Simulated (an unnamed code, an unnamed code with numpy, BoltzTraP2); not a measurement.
# VO: band edges, effective masses and transport, part 2 of 2

Wanted: the gap, valleys, effective masses and constant-relaxation-time transport of VO.

unnamed code; DFT PBEsol+U, scalar-relativistic, plane waves, PAW.

So far. Step 5 (Band mesh and path): No band crosses the Fermi level on this path. Step 8 (Curvature at the band edges): The refined gap is 2.353 eV, within a few meV of the value on the ground-state mesh.

## (9) Boltzmann transport at constant relaxation time

The bands are interpolated by star functions and summed on a fine mesh. With rigid bands and one relaxation time τ, the Seebeck coefficient is free of τ and the conductivities scale with it.

This step: DFT PBEsol+U, scalar-relativistic, plane waves, PAW (unnamed code with numpy post-processing).

This step gave:

```
hole density-of-states mass at 300 K     : 26.8 m_e, all valleys
electron density-of-states mass at 300 K : 0.421 m_e, all valleys; rough where light
gap used                                 : 2.353 eV
```

Rigid bands, constant relaxation time; rows that the mesh does not resolve are left out; y agrees with x. Transport, by row, the first 40 of 48 rows:

```tsv
T (K)	doping (cm^-3, + holes)	mu - E_VBM (eV)	S x (uV/K)	S z (uV/K)	sigma/tau x (1/(Ω m s))	sigma/tau z (1/(Ω m s))	kappa_e/tau x (W/(m K s))	kappa_e/tau z (W/(m K s))	S² sigma/tau x (W/(m K² s))	S² sigma/tau z (W/(m K² s))	R_H, B along z (cm³/C)	Lorenz number (1e-8 V²/K²)	conductivity mass (m_e)	minority/majority carriers	mean S with tau ~ 1/DOS (uV/K)
300	-1.00e21	2.825	-39.1	-36.1	2.96e19	2.66e19	2.37e14	2.11e14	4.52e10	3.46e10	-0.00108	2.66	0.986	1.20e-47	11.6
300	-3.00e20	2.646	-38.7	-37.8	1.24e19	1.16e19	9.11e13	8.46e13	1.86e10	1.65e10	-0.0159	2.44	0.696	4.10e-44	3.3
300	-1.00e20	2.516	-63.5	-61.6	5.31e18	5.05e18	3.64e13	3.46e13	2.14e10	1.91e10	-0.0583	2.28	0.54	1.90e-41	-24.1
300	-3.00e19	2.425	-119.8	-117.8	1.79e18	1.75e18	1.12e13	1.08e13	2.57e10	2.43e10	-0.204	2.08	0.475	2.10e-39	-75.6
300	-1.00e19	2.375	-194	-192.2	6.24e17	6.13e17	3.66e12	3.54e12	2.35e10	2.27e10	-0.619	1.95	0.454	4.40e-38	-144.5
300	-3.00e18	2.335	-289.1	-287.7	1.90e17	1.88e17	1.08e12	1.04e12	1.59e10	1.55e10	-2.07	1.87	0.446	6.80e-37	-236.7
300	-1.00e18	2.304	-381.2	-379.9	6.38e16	6.30e16	3.57e11	3.45e11	9.28e9	9.08e9	-6.21	1.85	0.443	6.80e-36	-327.7
300	-1.00e17	2.244	-578.4	-577.1	6.40e15	6.31e15	3.56e10	3.44e10	2.14e9	2.10e9	-62.1	1.84	0.442	7.10e-34	-524.4
300	1.00e17	0.2704	1119	1070	5.55e14	8.82e13	2.44e9	3.12e8	6.95e8	1.01e8	-15.1	1.45	7.05	7.10e-34	1087
300	1.00e18	0.2108	920.5	871.5	5.55e15	8.82e14	2.44e10	3.12e9	4.71e9	6.70e8	-1.51	1.45	7.05	7.10e-36	888.3
300	3.00e18	0.1824	825.8	776.8	1.67e16	2.65e15	7.33e10	9.35e9	1.14e10	1.60e9	-0.505	1.45	7.05	7.90e-37	793.7
300	1.00e19	0.1513	722.1	673.1	5.55e16	8.82e15	2.44e11	3.11e10	2.90e10	4.00e9	-0.152	1.45	7.05	7.10e-38	690
300	3.00e19	0.1228	627.4	578.5	1.67e17	2.64e16	7.33e11	9.34e10	6.56e10	8.84e9	-0.0508	1.45	7.05	7.90e-39	595.5
300	1.00e20	0.0916	523.8	474.9	5.55e17	8.78e16	2.44e12	3.11e11	1.52e11	1.98e10	-0.0155	1.44	7.06	7.00e-40	492.4
300	3.00e20	0.0627	429.5	380.7	1.66e18	2.61e17	7.30e12	9.31e11	3.07e11	3.78e10	-0.00537	1.44	7.07	7.70e-41	399.5
300	1.00e21	0.03	326.9	278.5	5.53e18	8.42e17	2.41e13	3.07e12	5.91e11	6.53e10	-0.00183	1.44	7.1	6.50e-42	301.9
600	-1.00e21	2.802	-87.9	-81.7	2.99e19	2.66e19	5.53e14	4.77e14	2.31e11	1.78e11	-0.00145	3.05	0.977	2.70e-23	16.1
600	-3.00e20	2.625	-85.9	-82.8	1.19e19	1.10e19	1.90e14	1.72e14	8.77e10	7.56e10	-0.0153	2.64	0.729	2.70e-21	-6.7
600	-1.00e20	2.494	-124.9	-121.9	4.89e18	4.63e18	6.65e13	6.19e13	7.64e10	6.88e10	-0.0567	2.25	0.586	1.00e-19	-57.3
600	-3.00e19	2.391	-201.2	-198.1	1.63e18	1.56e18	2.00e13	1.88e13	6.58e10	6.13e10	-0.2	2.03	0.527	2.50e-18	-136.2
600	-1.00e19	2.321	-286.5	-283.4	5.60e17	5.42e17	6.61e12	6.23e12	4.60e10	4.35e10	-0.607	1.95	0.508	3.00e-17	-221.3
600	-3.00e18	2.253	-386.7	-383.7	1.70e17	1.65e17	1.98e12	1.86e12	2.55e10	2.43e10	-2.03	1.92	0.502	3.60e-16	-321.3
600	-1.00e18	2.195	-480.4	-477.4	5.69e16	5.52e16	6.58e11	6.21e11	1.31e10	1.26e10	-6.1	1.91	0.5	3.40e-15	-414.8
600	-1.00e17	2.075	-678.3	-675.3	5.70e15	5.53e15	6.57e10	6.20e10	2.62e9	2.52e9	-61	1.9	0.499	3.40e-13	-612.7
600	1.00e17	0.5909	1169	1140	5.27e14	6.06e13	3.82e9	4.74e8	7.20e8	78700000	-28.3	1.21	7.58	3.40e-13	-
600	1.00e18	0.4719	970.4	941.4	5.27e15	6.06e14	3.82e10	4.74e9	4.97e9	5.37e8	-2.83	1.21	7.58	3.40e-15	984.9
600	3.00e18	0.4151	875.7	846.8	1.58e16	1.82e15	1.15e11	1.42e10	1.21e10	1.30e9	-0.944	1.21	7.58	3.80e-16	890.3
600	1.00e19	0.3528	772	743	5.27e16	6.06e15	3.82e11	4.74e10	3.14e10	3.34e9	-0.283	1.21	7.58	3.40e-17	786.5
600	3.00e19	0.296	677.3	648.4	1.58e17	1.82e16	1.15e12	1.42e11	7.26e10	7.64e9	-0.0944	1.21	7.58	3.80e-18	691.9
600	1.00e20	0.2336	573.5	544.7	5.27e17	6.05e16	3.82e12	4.75e11	1.73e11	1.79e10	-0.0284	1.21	7.58	3.40e-19	588.2
600	3.00e20	0.1763	478.8	450.1	1.58e18	1.81e17	1.15e13	1.43e12	3.62e11	3.66e10	-0.0095	1.22	7.59	3.80e-20	493.8
600	1.00e21	0.1126	374.8	346.9	5.26e18	5.95e17	3.85e13	4.77e12	7.39e11	7.15e10	-0.00289	1.22	7.6	3.30e-21	390.8
900	-1.00e21	2.765	-136	-125.7	2.99e19	2.62e19	8.70e14	7.26e14	5.53e11	4.13e11	-0.00178	3.19	0.984	4.80e-15	9.1
900	-3.00e20	2.588	-146.6	-139.2	1.12e19	1.02e19	3.17e14	2.73e14	2.40e11	1.98e11	-0.0142	3.09	0.779	1.60e-13	-29.9
900	-1.00e20	2.452	-192.4	-186.3	4.37e18	4.09e18	1.09e14	9.59e13	1.62e11	1.42e11	-0.0535	2.72	0.659	2.70e-12	-94.6
900	-3.00e19	2.332	-274.2	-268.6	1.42e18	1.34e18	3.25e13	2.90e13	1.07e11	9.71e10	-0.191	2.49	0.606	4.20e-11	-183.9
900	-1.00e19	2.238	-362	-356.5	4.86e17	4.62e17	1.08e13	9.65e12	6.37e10	5.87e10	-0.582	2.42	0.589	4.20e-10	-273.7
900	-3.00e18	2.142	-463.2	-457.8	1.47e17	1.40e17	3.23e12	2.89e12	3.16e10	2.94e10	-1.95	2.39	0.583	4.90e-9	-375.6
900	-1.00e18	2.055	-557.2	-551.8	4.92e16	4.69e16	1.08e12	9.64e11	1.53e10	1.43e10	-5.86	2.38	0.582	4.50e-8	-469.7
900	-1.00e17	1.876	-755.2	-749.9	4.93e15	4.69e15	1.08e11	9.64e10	2.81e9	2.64e9	-58.6	2.38	0.581	4.50e-6	-667.9
```

Mean of the diagonal. The Seebeck coefficient by p-type doping:

```tsv
p-type doping (cm^-3)	300 K (μV/K)	600 K (μV/K)	900 K (μV/K)
1.0e17	1103	1159	1188
1.0e18	904	961	990
3.0e18	810	866	895
1.0e19	706	762	791
3.0e19	611	668	696
1.0e20	508	564	593
3.0e20	413	469	498
1.0e21	311	366	394
```

The density of states has structure finer than the step of the table below, so its rows give means over 0.1 eV, whole bins alone (the curve runs from -1.5 to 3.84 eV). Peaks (eV: height): -1.04: 3.85, -0.06: 16.9, 3.78: 9.20.

Table of density of states by energy, zero at the valence-band maximum; means over each step:

```tsv
energy (eV)	density of states (states/eV/cell)
-1.4	1.67
-1.3	2.45
-1.2	3.23
-1.1	3.61
-1.0	3.26
-0.9	2.70
-0.8	2.56
-0.7	2.00
-0.6	2.34
-0.5	3.04
-0.4	3.91
-0.3	4.68
-0.2	6.43
-0.1	9.35
0.0	3.30
0.1	0
0.2	0
0.3	0
0.4	0
0.5	0
0.6	0
0.7	0
0.8	0
0.9	0
1.0	0
1.1	0
1.2	0
1.3	0
1.4	0
1.5	0
1.6	0
1.7	0
1.8	0
1.9	0
2.0	0
2.1	0
2.2	0
2.3	3.0e-4
2.4	0.0157
2.5	0.0375
2.6	0.0658
2.7	0.120
2.8	0.211
2.9	0.465
3.0	0.847
3.1	1.29
3.2	1.97
3.3	2.31
3.4	3.05
3.5	3.67
3.6	4.53
3.7	6.28
```

Settings: bands on 18×18×18 points, 3239 star functions (5 a point), sums on 120×120×120; no shift of the gap.

## (10) BoltzTraP2

A public code on the same bands checks the own sums.

This step: DFT PBEsol+U, scalar-relativistic, plane waves, PAW; rigid bands, constant relaxation time (BoltzTraP2 26.3.1).

Started as:

```
btp2 -vv -n 2 interpolate -m 8 -e -0.11 -E 0.11 boltztrap.boltztrap
btp2 -vv -n 2 integrate interpolation.bt2 300:1000:300
```

Elapsed: 5.5 s, on 2 threads of AMD EPYC 9R45, shared host; peak memory 1.3 GiB; 7.8 s of CPU time.

Resolved: 1.6 or more steps of the interpolation mesh to the thermal or Fermi wavevector, and some 400 points in the thermal shell; interpolated between the rows of .condtens and .halltens to the stated doping; y agrees with x. Transport, by row:

```tsv
T (K)	doping (cm^-3, + holes)	mu - E_VBM (eV)	S x (uV/K)	S z (uV/K)	sigma/tau x (1/(Ω m s))	sigma/tau z (1/(Ω m s))	kappa_e/tau x (W/(m K s))	kappa_e/tau z (W/(m K s))	R_H xyz, B along z (cm³/C)	resolved by the mesh
300	-1.00e21	2.825	-39.3	-36	2.96e19	2.66e19	2.37e14	2.11e14	-0.0011	yes
300	-3.00e20	2.646	-41.7	-38.1	1.24e19	1.15e19	9.09e13	8.55e13	-0.0159	yes
300	-1.00e20	2.516	-61.5	-63.4	5.33e18	5.03e18	3.62e13	3.47e13	-0.0581	yes
300	-3.00e19	2.426	-122.2	-118.5	1.81e18	1.77e18	1.11e13	1.08e13	-0.202	no
300	-1.00e19	2.375	-195.4	-193.6	6.19e17	6.11e17	3.72e12	3.56e12	-0.625	no
300	-1.00e18	2.304	-380.9	-378.9	6.31e16	6.25e16	3.64e11	3.56e11	-6.29	no
300	1.00e18	0.211	919.1	870.5	5.57e15	8.84e14	2.42e10	3.10e9	-1.51	yes
300	1.00e19	0.1514	721	672.3	5.57e16	8.84e15	2.46e11	3.14e10	-0.151	yes
300	3.00e19	0.123	626.5	577.7	1.67e17	2.65e16	7.38e11	9.44e10	-0.0506	yes
300	1.00e20	0.0917	522.9	474.1	5.57e17	8.80e16	2.46e12	3.14e11	-0.0154	yes
300	3.00e20	0.0628	428.6	380	1.67e18	2.61e17	7.36e12	9.40e11	-0.00537	yes
300	1.00e21	0.0301	326.2	278	5.54e18	8.42e17	2.43e13	3.10e12	-0.00183	yes
600	-1.00e21	2.802	-87.8	-81.7	2.99e19	2.67e19	5.53e14	4.76e14	-0.00147	yes
600	-3.00e20	2.626	-86.5	-82.7	1.18e19	1.10e19	1.90e14	1.72e14	-0.0153	yes
600	-1.00e20	2.494	-124.3	-122	4.89e18	4.64e18	6.66e13	6.18e13	-0.0568	yes
600	-3.00e19	2.392	-201.3	-198.3	1.63e18	1.57e18	1.98e13	1.88e13	-0.199	yes
600	-1.00e19	2.321	-286.9	-283.8	5.61e17	5.42e17	6.57e12	6.23e12	-0.607	yes
600	-1.00e18	2.195	-480.8	-477.6	5.69e16	5.52e16	6.53e11	6.20e11	-6.11	yes
600	1.00e18	0.4719	969.8	940.6	5.27e15	6.05e14	3.74e10	4.57e9	-2.83	yes
600	1.00e19	0.3529	771.7	742.8	5.27e16	6.06e15	3.82e11	4.72e10	-0.283	yes
600	3.00e19	0.296	677.1	648.2	1.58e17	1.82e16	1.15e12	1.42e11	-0.0942	yes
600	1.00e20	0.2337	573.3	544.5	5.27e17	6.05e16	3.83e12	4.75e11	-0.0283	yes
600	3.00e20	0.1764	478.6	450	1.58e18	1.81e17	1.15e13	1.43e12	-0.00948	yes
600	1.00e21	0.1127	374.6	346.7	5.26e18	5.95e17	3.86e13	4.77e12	-0.00288	yes
900	-1.00e21	2.765	-136	-125.6	2.99e19	2.62e19	8.69e14	7.25e14	-0.00179	yes
900	-3.00e20	2.588	-146.8	-139	1.11e19	1.02e19	3.16e14	2.73e14	-0.0142	yes
900	-1.00e20	2.452	-192.2	-186.3	4.37e18	4.10e18	1.09e14	9.59e13	-0.0536	yes
900	-3.00e19	2.332	-274.2	-268.7	1.42e18	1.35e18	3.25e13	2.89e13	-0.191	yes
900	-1.00e19	2.238	-362	-356.6	4.87e17	4.63e17	1.08e13	9.63e12	-0.582	yes
900	-1.00e18	2.056	-557.1	-551.8	4.92e16	4.69e16	1.07e12	9.58e11	-5.87	yes
900	1.00e18	0.7429	992.4	982.4	5.10e15	5.34e14	4.97e10	6.91e9	-2.5	yes
900	1.00e19	0.5645	794.2	784.6	5.10e16	5.34e15	5.06e11	7.11e10	-0.25	yes
900	3.00e19	0.4791	699.6	690	1.53e17	1.60e16	1.52e12	2.14e11	-0.0832	yes
900	1.00e20	0.3856	595.8	586.4	5.10e17	5.34e16	5.08e12	7.18e11	-0.025	yes
900	3.00e20	0.2999	501.1	491.8	1.53e18	1.60e17	1.53e13	2.16e12	-0.00832	yes
900	1.00e21	0.2049	397	388.4	5.09e18	5.30e17	5.12e13	7.23e12	-0.00249	yes
```

Where its mesh resolves the carriers it lies within 3 µV/K of the own sums, in the mean over directions.

## (11) What came out

| Property | Result |
| --- | --- |
| gap | 2.353 eV, indirect |
| valence-band maximum | k = (0.08, 0.08, -0.38) |
| conduction-band minimum | Γ |
| electron masses (mₑ) | 0.398, 0.398, 0.4 |
| hole masses (mₑ) | 2.83, 7.64, 17.7 |
| hole valleys | 6 |
| Seebeck coefficient at 300 K, n-type 1e19 cm⁻³ (x, y, z) | -194, -194, -192 µV/K |
| Seebeck coefficient at 300 K, p-type 1e19 cm⁻³ (x, y, z) | 722, 722, 673 µV/K |

**Reading.** VO has an indirect gap of 2.35 eV at this level, from k = (0.08, 0.08, -0.38) to Γ, with conductivity masses of 0.40 mₑ (from the curvature) for electrons and 5.5 mₑ for holes. The conduction valley is nearly isotropic. At 1e20 cm⁻³ and 300 K the power factor over τ is larger for holes, by a factor of 5.2; equal relaxation times are assumed, which favours heavy bands. BoltzTraP2 and the finer own interpolation differ by 0 µV/K in the median over 33 shared points, 2 at most. Between 1e17 and 1e18 cm⁻³ the Seebeck coefficient of holes falls by 198 µV/K, the (k/e) ln 10 = 198 µV/K a decade of a non-degenerate gas. At 300 K and 1e18 cm⁻³ the holes give a Lorenz number of 1.45e-8 V²/K², against 1.86e-8 for one parabolic band: bands that are flat along one direction or narrow against kT pull it down (1.49e-8 in two dimensions). Holes this heavy tend to trap themselves as small polarons, for which band transport fails. Semilocal functionals usually give gaps that are too small, and light masses that are too light along with them. The magnetic state is the one reached from the typed moments and may not be the lowest. A valley off the symmetry points is so flat that its masses mean little at room temperature. Heavy hole masses rest on level differences of a few meV, which the changing plane-wave count disturbs at this cutoff; they can be off by a quarter.

[Launcher and loader lines and one remark on files are left out of these logs.]

[Logs are printed without paths, hosts, clocks, repeated set-up lines and the standing remarks that a program may print on its own settings, such as how far it seeks lower states.]

[Hosts, paths, dates, database ids (printed as entryN), source tags and the programs' standing remarks are cut or masked in the printed files.]
